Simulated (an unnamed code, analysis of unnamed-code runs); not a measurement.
## Ba2ZnF6 (I4/mmm), V_F hop (2.9 Å): barriers by charge state

One jump of F in Ba2ZnF6 (I4/mmm) at several charges. The case: V_F hop (2.9 Å).

Program: analysis of the unnamed code runs 0.2.0. Level of theory: migration barriers of one hop by charge state from climbing-image bands, PBEsol; no image-charge correction, which largely cancels along a path. Results are calculated unless marked as measured.

**1. Starting point**

The cell holds 53 atoms: 12 Ba, 6 Zn and 35 F. Cell: a = 8.214 Å, b = 12.321 Å, c = 8.445 Å, α = 104.1°, β = 104.1°, γ = 90.0°. It derives from Ba2ZnF6 (space group I4/mmm). Nearest the centre at fractional (0.375, 0.583, 0.000): Zn12 at 1.45 Å, F24 at 1.45 Å, F13 at 2.42 Å, F14 at 2.42 Å, Ba10 at 2.80 Å, Ba46 at 2.80 Å, F15 at 3.25 Å, F18 at 3.25 Å.

As a file:

```xyz
53
Lattice="0.0000 -8.2140 0.0000 12.3211 0.0000 0.0000 -2.0535 2.0535 7.9298" Properties=species:S:1:pos:R:3 pbc="T T T"
Ba    2.0535   -2.0535    5.5327
Ba    0.0000    0.0000    2.3971
Zn    2.0535   -2.0535    0.0000
F     2.0535   -2.0535    1.9394
F     0.0000    0.0000    5.9904
F     0.0000   -2.0535    0.0000
F     2.0535    0.0000    3.9649
F     0.0000   -2.0535    3.9649
F     2.0535    0.0000    0.0000
Ba    6.1605   -2.0535    5.5327
Ba    4.1070    0.0000    2.3971
Zn    6.1605   -2.0535    0.0000
F     6.1605   -2.0535    1.9394
F     4.1070    0.0000    5.9904
F     4.1070   -2.0535    0.0000
F     6.1605    0.0000    3.9649
F     4.1070   -2.0535    3.9649
F     6.1605    0.0000    0.0000
Ba   10.2675   -2.0535    5.5327
Ba    8.2140    0.0000    2.3971
Zn   10.2675   -2.0535    0.0000
F    10.2675   -2.0535    1.9394
F     8.2140    0.0000    5.9904
F     8.2140   -2.0535    0.0000
F    10.2675    0.0000    3.9649
F     8.2140   -2.0535    3.9649
F    10.2675    0.0000    0.0000
Ba    2.0535   -6.1605    5.5327
Ba    0.0000   -4.1070    2.3971
Zn    2.0535   -6.1605    0.0000
F     2.0535   -6.1605    1.9394
F     0.0000   -4.1070    5.9904
F     0.0000   -6.1605    0.0000
F     2.0535   -4.1070    3.9649
F     0.0000   -6.1605    3.9649
F     2.0535   -4.1070    0.0000
Ba    6.1605   -6.1605    5.5327
Ba    4.1070   -4.1070    2.3971
Zn    6.1605   -6.1605    0.0000
F     6.1605   -6.1605    1.9394
F     4.1070   -4.1070    5.9904
F     4.1070   -6.1605    0.0000
F     6.1605   -4.1070    3.9649
F     4.1070   -6.1605    3.9649
Ba   10.2675   -6.1605    5.5327
Ba    8.2140   -4.1070    2.3971
Zn   10.2675   -6.1605    0.0000
F    10.2675   -6.1605    1.9394
F     8.2140   -4.1070    5.9904
F     8.2140   -6.1605    0.0000
F    10.2675   -4.1070    3.9649
F     8.2140   -6.1605    3.9649
F    10.2675   -4.1070    0.0000
```

The cell's shortest repeat is 8.2 Å.

**2. The bands**

Climbing-image bands with the unnamed code at one point at (¼, ¼, ¼), on 4 threads of Arm Neoverse V2, shared host:

| charge | moment (μB) | images | iterations | energies along the band (eV) | time |
| --- | --- | --- | --- | --- | --- |
| +1 | 0 | 5 | 8 | 0.00, 0.05, 0.15, 0.20, 0.17, 0.10, 0.07 | 8.5 min |
| 0 | 1 | 5 | 19 | 0.00, 0.07, 0.42, 0.82, 0.17, -0.01, -0.04 | 40 min |

**3. Barriers and rates**

Arrhenius rates with an assumed prefactor of 1e13 per second. Hop rate against temperature:

| temperature (K) | charge +1 (1/s) | charge +0, moment 1 (1/s) |
| --- | --- | --- |
| 200 | 1.0e8 | 2.2e-8 |
| 300 | 4.8e9 | 0.170 |
| 400 | 3.2e10 | 472 |
| 600 | 2.2e11 | 1.3e6 |
| 800 | 5.7e11 | 6.9e7 |
| 1000 | 1.0e12 | 7.4e8 |

**4. Results**

```
barrier at charge plus 1  : 0.20 eV
barrier at charge 0, 1 μB : 0.82 eV
```

In words: The barrier is lowest at charge +1 (0.20 eV) and highest at 0 (0.82 eV). No image-charge correction is applied. The order of the top as a saddle was not checked for all atoms, so a bent path could be lower. Keep in mind: one k-point off the zone centre stands for the whole zone; periodic copies of the defect are only 8.2 Å apart; spin–orbit coupling, which can matter with heavy atoms, is left out.

[Logs are printed without paths, hosts, clocks, repeated set-up lines and the standing remarks that a program may print on its own settings, such as how far it seeks lower states.]

[Hosts, paths, dates, database ids (printed as entryN), source tags and the programs' standing remarks are cut or masked in the printed files.]
